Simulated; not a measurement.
# Polarisability and absorbance of two-dimensional ZnCl2 (model structure)

Aim: how much light one layer of ZnCl2 (model structure) absorbs, and at which energies. The cell was made here by substitution or stacking, whether or not such a phase is known.

Calculated with an electronic-structure code; DFT, PBE, plane-wave PAW, default files, scalar-relativistic, independent-particle optical response without local fields.

### Step 1. Starting point

The cell holds 3 atoms: 1 Zn and 2 Cl. Cell: a = 3.638 Å, b = 3.638 Å, c = 29.221 Å, α = 90.0°, β = 90.0°, γ = 60.2°. All Cd replaced by Zn in a single layer of CdCl2. Vacuum lies along c. The height across the vacuum is the one that the program set for its solve, not the one typed.

### Step 2. Relaxation

Spectra hang on bond lengths, so the cell is first brought to its minimum.

This step: DFT, PBE, plane-wave PAW, default files, scalar-relativistic, relaxation.

File input.yaml:

```yaml
crystal:
  lattice:
    - [3.63839515, 0.0, 0.0]
    - [1.80702624, 3.15763662, 0.0]
    - [0.0, 0.0, 18.87396684]
  atoms:
    - { symbol: Zn, position: [0.66717091, 0.66549302, 0.5] }
    - { symbol: Cl, position: [0.0, 0.0, 0.57180388] }
    - { symbol: Cl, position: [0.33434183, 0.33098603, 0.42819612] }
  periodic: [true, true, false]
kpoints:
  mp_grid: { grid: [8, 8, 1] }
scf:
  occupations: { method: fermi_dirac, width: 0.05 }
hamiltonian:
  xc: pbe
  pseudopotentials: { kind: paw }
output:
  forces: true
  stress: true
relax:
  f_tol: 0.02
  max_steps: 50
  cell: {}
```

Command:

```bash
$ dft run input.yaml --threads 4 --pin off --max-ram 8192MiB --backend cpu --events-out ev --progress --plain --runs-dir out
```

Numbers of over 12 decimals in the logs are rounded to 6 here.

Log:

```text
Warning: crystal.periodic: the lattice vector that does not repeat stood 0.000° off the slab's normal, 18.874 Å along it as the deck builds it. The run solves the slab on a vector along the normal, 29.221 Å long, with every atom where it was (on the deck's vector they left 16.16 Å outside them, and the widest stretch free of ions among them is 1.36 Å). A fractional position that the run reports is one of the run's ce [...]
crystal.periodic: the lattice vector that does not repeat stood 0.000° off the slab's normal, 18.874 Å along it as the deck builds it. The run solves the slab on a vector along the normal, 29.221 Å long, with every atom where it was (on the deck's vector they left 16.16 Å outside them, and the widest stretch free of ions among them is 1.36 Å). A fractional position that the run reports is one of the run's cell, which [...]
Engine: dft, x86_64-unknown-linux-gnu
Pseudopotentials: kind: paw
Pseudopotential: Zn, paw, valence charge 12, recommended cutoff 420 eV (normal), Zn.paw
Pseudopotential: Cl, paw, valence charge 7, recommended cutoff 420 eV (normal), Cl.paw
Functional definition: PBE
  parameter kappa = 0.804
  parameter beta = 0.066725
  exchange = pbe_x(kappa = kappa, mu = beta*pi^2/3)
  correlation = pbe_c(beta = beta)
Crystal: 3 atoms, lattice volume = 335.711 Å³
Basis set: ecut = 420 eV, 6465 PW (Γ), exchange–correlation on 50×50×400 points (8 copies of the dense FFT grid, shifted against one another)
Bands: 17, of which v1, the nominal top of the filled ones, is band 13 counted from 1 (12 counted from 0)
Symmetry: 2 space group operations
Space group: P-1 (ITA 2), of the structure as read, at distance tolerance 7.0e-5 Å
k-points: 34 of 64
Non-local potential: Zn, projectors of the file, l = 0: 2, l = 1: 2, l = 2: 3, l = 3: 1
Non-local potential: Cl, projectors of the file, l = 0: 2, l = 1: 2, l = 2: 2
PAW form: soft (Blöchl's): semilocal exchange-correlation on the pseudo side does not see the compensation charge
PAW one-centre angular grid: Zn, 590 points (default); XC on 64 Gauss nodes
PAW one-centre angular grid: Cl, 110 points (default); XC on 64 Gauss nodes
Initial density: superposition of atomic densities (neutral atoms: chi_scale 0, normalization atom), corrected by the library's trained network
Initial wavefunctions: pseudopotential atomic-orbital guess
Functional: x = pbe(κ = 0.804, μ = 0.219515), c = pbe(β = 0.066725)
SCF iter   1: F=—  HF=-5481.280793 eV  |F-HF|=—  |Δ(HF+E_count)|=         —  Δρ=5.64e-4  dr2=7.03e-4  ethr=1.77e-3  ⟨swp⟩=13.9  Hψ=5437  notcnv=0
preconditioner: auto → none  [insulator: Δε(μ)=4.371 eV  Ē_g=12.154 eV  σ=0.050 eV  W_gap=1.00  n_scr=16 (ndim 8)  ℏωp=10.3 eV  f_vac=0.784  D(μ)=0.00/eV (n_scr^D=0)  ε∞_Penn≈1.7]
SCF iter   2: F=—  HF=-5481.282396 eV  |F-HF|=—  |Δ(HF+E_count)|=   1.60e-3  Δρ=3.49e-4  dr2=9.79e-4  ethr=2.70e-6  ⟨swp⟩=3.9  Hψ=1991  notcnv=0
SCF iter   3: F=—  HF=-5481.282190 eV  |F-HF|=—  |Δ(HF+E_count)|=   2.06e-4  Δρ=1.71e-4  dr2=4.83e-5  ethr=2.70e-6  ⟨swp⟩=2.1  Hψ=882  notcnv=0
SCF iter   4: F=—  HF=-5481.282268 eV  |F-HF|=—  |Δ(HF+E_count)|=   7.74e-5  Δρ=6.29e-5  dr2=3.71e-5  ethr=1.86e-7  ⟨swp⟩=3.7  Hψ=1444  notcnv=0
SCF iter   5: F=—  HF=-5481.282262 eV  |F-HF|=—  |Δ(HF+E_count)|=   5.97e-6  Δρ=4.38e-5  dr2=3.38e-6  ethr=1.43e-7  ⟨swp⟩=2.0  Hψ=959  notcnv=0
SCF iter   6: F=—  HF=-5481.282262 eV  |F-HF|=—  |Δ(HF+E_count)|=   1.85e-7  Δρ=5.13e-6  dr2=1.71e-7  ethr=1.30e-8  ⟨swp⟩=3.1  Hψ=1173  notcnv=0
SCF iter   7: F=-5481.282262 eV  HF=-5481.282262 eV  |F-HF|=4.44e-8  |Δ(HF+E_count)|=   8.66e-8  Δρ=2.89e-6  dr2=5.98e-8  ethr=3.85e-10  ⟨swp⟩=5.9  Hψ=2643  notcnv=0
SCF 1 converged in 7 iterations: F = -5481.282262 eV  dr2 = 5.98e-8
  greatest PAW one-centre occupation: 0.990 electrons in one spin orbital (limit 2), on the Zn atom at site 0 (counted from 0), in its partial waves of l = 2
relax step   1: F+E_penalty+E_count = -5481.28226179 eV  Δ(F+E_penalty+E_count) = +0.000e0 eV  max|allowed force component| = 2.342e-2 eV/Å  Δτ_max = 0.0000 Å  P = -0.652 N/m  Ω = 335.711 Å³  fix = [c, alpha, beta]  reactions: c +0.000 N/m; alpha +0.000, beta +0.000 N/m/rad  (7 SCF iters, dr2 threshold 1.00e-7 eV, accepted)
Crystal: 3 atoms, lattice volume = 331.744 Å³
Basis set: ecut = 420 eV, 6417 PW (Γ), exchange–correlation on 50×50×400 points (8 copies of the dense FFT grid, shifted against one another)
Initial density: handed on by an earlier stage of this run
Initial wavefunctions: those handed on with the density
iter 1 solved again at ethr=8.85e-7 eV; its pass at ethr=3.10e-3 eV (dr2=2.30e-4 eV) is discarded
SCF iter   1: F=—  HF=-5481.286361 eV  |F-HF|=—  |Δ(HF+E_count)|=         —  Δρ=2.93e-4  dr2=2.53e-4  ethr=8.85e-7  ⟨swp⟩=3.1  Hψ=4914  notcnv=0
preconditioner: auto → none  [insulator: Δε(μ)=4.420 eV  Ē_g=12.201 eV  σ=0.050 eV  W_gap=1.00  n_scr=16 (ndim 8)  ℏωp=10.4 eV  f_vac=0.783  D(μ)=0.00/eV (n_scr^D=0)  ε∞_Penn≈1.7]
SCF iter   2: F=—  HF=-5481.286295 eV  |F-HF|=—  |Δ(HF+E_count)|=   6.55e-5  Δρ=1.23e-4  dr2=3.41e-5  ethr=8.85e-7  ⟨swp⟩=2.9  Hψ=1076  notcnv=0
SCF iter   3: F=—  HF=-5481.286291 eV  |F-HF|=—  |Δ(HF+E_count)|=   4.49e-6  Δρ=4.43e-5  dr2=1.10e-5  ethr=1.31e-7  ⟨swp⟩=3.8  Hψ=1345  notcnv=0
SCF iter   4: F=-5481.286289 eV  HF=-5481.286289 eV  |F-HF|=3.88e-8  |Δ(HF+E_count)|=   2.27e-6  Δρ=1.27e-5  dr2=2.86e-7  ethr=1.15e-9  ⟨swp⟩=5.9  Hψ=3447  notcnv=0
SCF 2 converged in 4 iterations: F = -5481.286289 eV  dr2 = 2.86e-7
relax step   2: F+E_penalty+E_count = -5481.28628861 eV  Δ(F+E_penalty+E_count) = -4.027e-3 eV  max|allowed force component| = 3.817e-2 eV/Å  Δτ_max = 0.0107 Å  P = -0.370 N/m  Ω = 331.744 Å³  energy of the carried Pulay correction = +2.312e-4 eV  fix = [c, alpha, beta]  reactions: c -0.000 N/m; alpha +0.000, beta -0.000 N/m/rad  (4 SCF iters, dr2 threshold 3.00e-7 eV, accepted)
Crystal: 3 atoms, lattice volume = 326.517 Å³
Basis set: ecut = 420 eV, 6307 PW (Γ), exchange–correlation on 50×50×400 points (8 copies of the dense FFT grid, shifted against one another)
iter 1 solved again at ethr=7.70e-6 eV; its pass at ethr=3.10e-3 eV (dr2=2.00e-3 eV) is discarded
SCF iter   1: F=—  HF=-5481.278922 eV  |F-HF|=—  |Δ(HF+E_count)|=         —  Δρ=6.32e-4  dr2=2.07e-3  ethr=7.70e-6  ⟨swp⟩=2.8  Hψ=4800  notcnv=0
preconditioner: auto → none  [insulator: Δε(μ)=4.578 eV  Ē_g=12.344 eV  σ=0.050 eV  W_gap=1.00  n_scr=16 (ndim 8)  ℏωp=10.5 eV  f_vac=0.785  D(μ)=0.00/eV (n_scr^D=0)  ε∞_Penn≈1.7]
SCF iter   2: F=—  HF=-5481.278509 eV  |F-HF|=—  |Δ(HF+E_count)|=   4.13e-4  Δρ=3.67e-4  dr2=4.89e-4  ethr=7.70e-6  ⟨swp⟩=2.6  Hψ=899  notcnv=0
SCF iter   3: F=—  HF=-5481.278398 eV  |F-HF|=—  |Δ(HF+E_count)|=   1.11e-4  Δρ=1.64e-4  dr2=5.02e-5  ethr=1.88e-6  ⟨swp⟩=3.0  Hψ=1112  notcnv=0
SCF iter   4: F=—  HF=-5481.278379 eV  |F-HF|=—  |Δ(HF+E_count)|=   1.93e-5  Δρ=6.76e-5  dr2=7.57e-6  ethr=1.93e-7  ⟨swp⟩=2.6  Hψ=1104  notcnv=0
SCF iter   5: F=—  HF=-5481.278379 eV  |F-HF|=—  |Δ(HF+E_count)|=   2.29e-7  Δρ=1.40e-5  dr2=3.05e-7  ethr=2.91e-8  ⟨swp⟩=2.6  Hψ=1047  notcnv=0
SCF iter   6: F=-5481.278379 eV  HF=-5481.278379 eV  |F-HF|=6.01e-9  |Δ(HF+E_count)|=   1.79e-7  Δρ=3.96e-6  dr2=2.45e-8  ethr=9.46e-10  ⟨swp⟩=6.0  Hψ=2748  notcnv=0
SCF 3 converged in 6 iterations: F = -5481.278379 eV  dr2 = 2.45e-8
relax step   3: F+E_penalty+E_count = -5481.27837909 eV  Δ(F+E_penalty+E_count) = +7.910e-3 eV  max|allowed force component| = 2.670e-1 eV/Å  Δτ_max = 0.0296 Å  P = +0.697 N/m  Ω = 326.517 Å³  energy of the carried Pulay correction = +5.400e-4 eV  fix = [c, alpha, beta]  (6 SCF iters, dr2 threshold 2.46e-7 eV, rejected (line search))
[...]
relax step   4: F+E_penalty+E_count = -5481.28769922 eV  Δ(F+E_penalty+E_count) = -1.411e-3 eV  max|allowed force component| = 3.168e-3 eV/Å  Δτ_max = 0.0013 Å  P = -0.091 N/m  Ω = 329.193 Å³  energy of the carried Pulay correction = +3.813e-4 eV  fix = [c, alpha, beta]  reactions: c -0.000 N/m; alpha -0.000, beta +0.000 N/m/rad  (10 SCF iters, accepted)
[...]
relax step   5: F+E_penalty+E_count = -5481.28785715 eV  Δ(F+E_penalty+E_count) = -1.579e-4 eV  max|allowed force component| = 1.575e-3 eV/Å  Δτ_max = 0.0018 Å  P = +0.003 N/m  Ω = 328.160 Å³  energy of the carried Pulay correction = +4.424e-4 eV  fix = [c, alpha, beta]  reactions: c -0.000 N/m; alpha +0.000, beta -0.000 N/m/rad  (5 SCF iters, dr2 threshold 1.76e-8 eV, accepted)
Initial wavefunctions: pseudopotential atomic-orbital guess (no wavefunctions were taken with the density)
iter 1 solved again at ethr=4.03e-6 eV; its pass at ethr=3.10e-3 eV (dr2=1.05e-3 eV) is discarded
SCF iter   1: F=—  HF=-5481.287443 eV  |F-HF|=—  |Δ(HF+E_count)|=         —  Δρ=1.46e-5  dr2=2.04e-7  ethr=4.03e-6  ⟨swp⟩=4.5  Hψ=7367  notcnv=0
eigensolver tolerance schedule: the retry pair's looser diagonalisation over-reported the residual by 5128.22 of it (diagonalisation noise at an unbounded share of the residual, at the tolerance the schedule requests for it); recorded, not acted on — ethr = c·dr2/N_el stays at c = 1.0e-1
preconditioner: auto → none  [insulator: Δε(μ)=4.466 eV  Ē_g=12.232 eV  σ=0.050 eV  W_gap=1.00  n_scr=16 (ndim 8)  ℏωp=10.5 eV  f_vac=0.783  D(μ)=0.00/eV (n_scr^D=0)  ε∞_Penn≈1.7]
SCF iter   2: F=—  HF=-5481.287432 eV  |F-HF|=—  |Δ(HF+E_count)|=   1.08e-5  Δρ=1.79e-5  dr2=4.89e-7  ethr=7.85e-10  ⟨swp⟩=4.5  Hψ=1942  notcnv=0
SCF iter   3: F=—  HF=-5481.287432 eV  |F-HF|=—  |Δ(HF+E_count)|=   9.59e-8  Δρ=4.51e-6  dr2=9.37e-8  ethr=7.85e-10  ⟨swp⟩=2.0  Hψ=952  notcnv=0
SCF iter   4: F=—  HF=-5481.287432 eV  |F-HF|=—  |Δ(HF+E_count)|=   5.89e-8  Δρ=1.15e-6  dr2=7.86e-9  ethr=3.60e-10  ⟨swp⟩=2.8  Hψ=1101  notcnv=0
SCF iter   5: F=—  HF=-5481.287432 eV  |F-HF|=—  |Δ(HF+E_count)|=   2.07e-9  Δρ=3.43e-7  dr2=1.45e-10  ethr=3.02e-11  ⟨swp⟩=2.8  Hψ=1031  notcnv=0
SCF iter   6: F=—  HF=-5481.287432 eV  |F-HF|=—  |Δ(HF+E_count)|=  1.22e-10  Δρ=1.11e-7  dr2=1.87e-11  ethr=1.00e-12  ⟨swp⟩=2.9  Hψ=1225  notcnv=0
SCF iter   7: F=-5481.287432 eV  HF=-5481.287432 eV  |F-HF|=1.00e-11  |Δ(HF+E_count)|=  3.73e-11  Δρ=3.76e-8  dr2=2.03e-12  ethr=1.00e-12  ⟨swp⟩=8.2  Hψ=3592  notcnv=0
SCF 6 converged in 7 iterations: F = -5481.287432 eV  dr2 = 2.03e-12
relax step   6: F+E_penalty+E_count = -5481.28743185 eV  Δ(F+E_penalty+E_count) = +4.253e-4 eV  max|allowed force component| = 1.571e-3 eV/Å  Δτ_max = 0.0000 Å  P = +0.002 N/m  Ω = 328.160 Å³  fix = [c, alpha, beta]  reactions: c +0.000 N/m; alpha +0.000, beta -0.000 N/m/rad  stress off target by 1.22e-2 N/m on what of the cell is left free  SCF on the basis re-selected at this cell (its energy is not comparable with the rows above)  (7 SCF iters)
basis re-selected at this cell: Δ(F+E_penalty+E_count) = +4.253e-4 eV, ΔP = -0.000 N/m vs the last step (what re-selecting the basis moved, of the pressure what is left beyond the Pulay correction that the steps carried, after the strain that the cell walked since its last selection, with what the two solves' SCF thresholds leave and, on support functions, any second-order correction that the steps lacked; it is no m [...]
SCF converged after 7 iterations
Free energy (F): -5481.287432 eV
Harris-Foulkes:  -5481.287432 eV  (|F-HF|=1.00e-11)
Internal energy: -5481.287432 eV  (E = F + TS)
E sigma→0 (E₀):  -5481.287432 eV
Fermi energy:    -5.590002 eV
--- Per-component energies (eV) ---
  E_band       = -323.520849
  E_kinetic    = 451.973866
  E_local      = -35072.754596  (includes V_loc(G=0)·N_el)
  E_nonlocal   = 676.596421
  E_hartree    = 17157.022361
  E_xc         = -349.454650
  E_vxc        = -293.528850  (∫ρ·V_xc dr)
  E_paw        = -3151.802785  (= ΣΔE_a)
  E_vpaw       = -399.852319  (= ΣTr[D̂ρ^β])
  E_aug_tail   = -0.000183  (compensation charges beyond the density's cutoff)
  E_ewald      = 14807.132134
  E_smearing   = -0.000000  (= −TS)
  E_closure    = 0.000000  (closes the sum)
  Σ components = -5481.287432   (vs F -5481.287432, Δ=0.00e0)
--- Forces (eV/Å), atoms counted from 1 ---
  atom   1  Zn     0.00000000     0.00000000     0.00000000
  atom   2  Cl     0.00157078     0.00001639     0.00029799
  atom   3  Cl    -0.00157078    -0.00001639    -0.00029799
  max |Σ_I F_I| component: 0.00e0 eV/Å
--- 2D stress c σ (N/m, compression-positive) ---
        0.001697       0.009754      -0.000000
        0.009754       0.003072       0.000000
       -0.000000       0.000000      -0.000000
  P = ½ c Tr σ = 0.0024 N/m
--- Relaxed structure (5 steps of the walk, 4 accepted, 1 SCFs on fresh bases) ---
  F+E_penalty+E_count = -5481.28743185 eV   max|allowed force component| = 1.571e-3 eV/Å   (the final SCF, on the basis selected at the relaxed cell)
  cell:  # Å, volume = 328.1597 Å³
    - [3.601171, 0.00465414, 0]
    - [1.792578, 3.120832, 0]
    - [0, 0, 29.220896]
  atoms:
    - { symbol: Zn, position: [0.667171, 0.665493, 0.322953] }
    - { symbol: Cl, position: [-7.528999552804268e-6, -0.00116332, 0.369763] }
    - { symbol: Cl, position: [0.334349, 0.332149, 0.276143] }
```

Elapsed: 9.5 s, on 4 threads of Intel Xeon 6975P-C (Granite Rapids), shared host; peak memory 0.73 GiB; 35 s of CPU time.

With the open boundary the program solves in a cell lengthened to 29.2 Å along the normal; volumes below are of that cell.

The steps of the relaxation:

| step | energy less that of the first step (eV) | largest force component (eV/Å) | volume (Å³) |
| --- | --- | --- | --- |
| 1 | 0.0000 | 0.0234 | 335.71 |
| 2 | -0.0040 | 0.0382 | 331.74 |
| 3 | 0.0039 | 0.2670 | 326.52 |
| 4 | -0.0054 | 0.0032 | 329.19 |
| 5 | -0.0056 | 0.0016 | 328.16 |
| 6* | -0.0052 | 0.0016 | 328.16 |

Relaxation steps marked * repeat the geometry before them on a plane-wave basis chosen anew for their cell, so energy and pressure can jump there. Relaxation step 3 was tried and not accepted.

The run keeps the 2 symmetry operations that it works with, so distortions that break them were not tested.

```
cell as run  before  after  change
      a (Å)   3.638  3.601  -1.0 %
      b (Å)   3.638  3.599  -1.1 %
      γ (°)   60.22  60.05  -0.3 %
```

The atoms that moved most (Å, along periodic axes as changes of fractional coordinates times the final cell, across vacuum about the mean position):

```
atom      dx      dy      dz  length
 Cl2  -0.002  -0.004   0.013   0.013
 Cl3   0.002   0.004  -0.013   0.013
```

The relaxed structure:

```
Zn Cl
1.0
     3.60117    0.00465    0.00000
     1.79258    3.12083    0.00000
     0.00000    0.00000   29.22090
Zn Cl
1 2
Direct
  0.66717 0.66549 0.32295
  0.99999 0.99884 0.36976
  0.33435 0.33215 0.27614
```

The relaxation ends with a largest force component of 0.0016 eV/Å.

(Part 1 of 2 ends here.)

[Logs are printed without paths, hosts, clocks, repeated set-up lines and the standing remarks that a program may print on its own settings, such as how far it seeks lower states.]

[Hosts, paths, dates, database ids (printed as entryN), source tags and the programs' standing remarks are cut or masked in the printed files.]
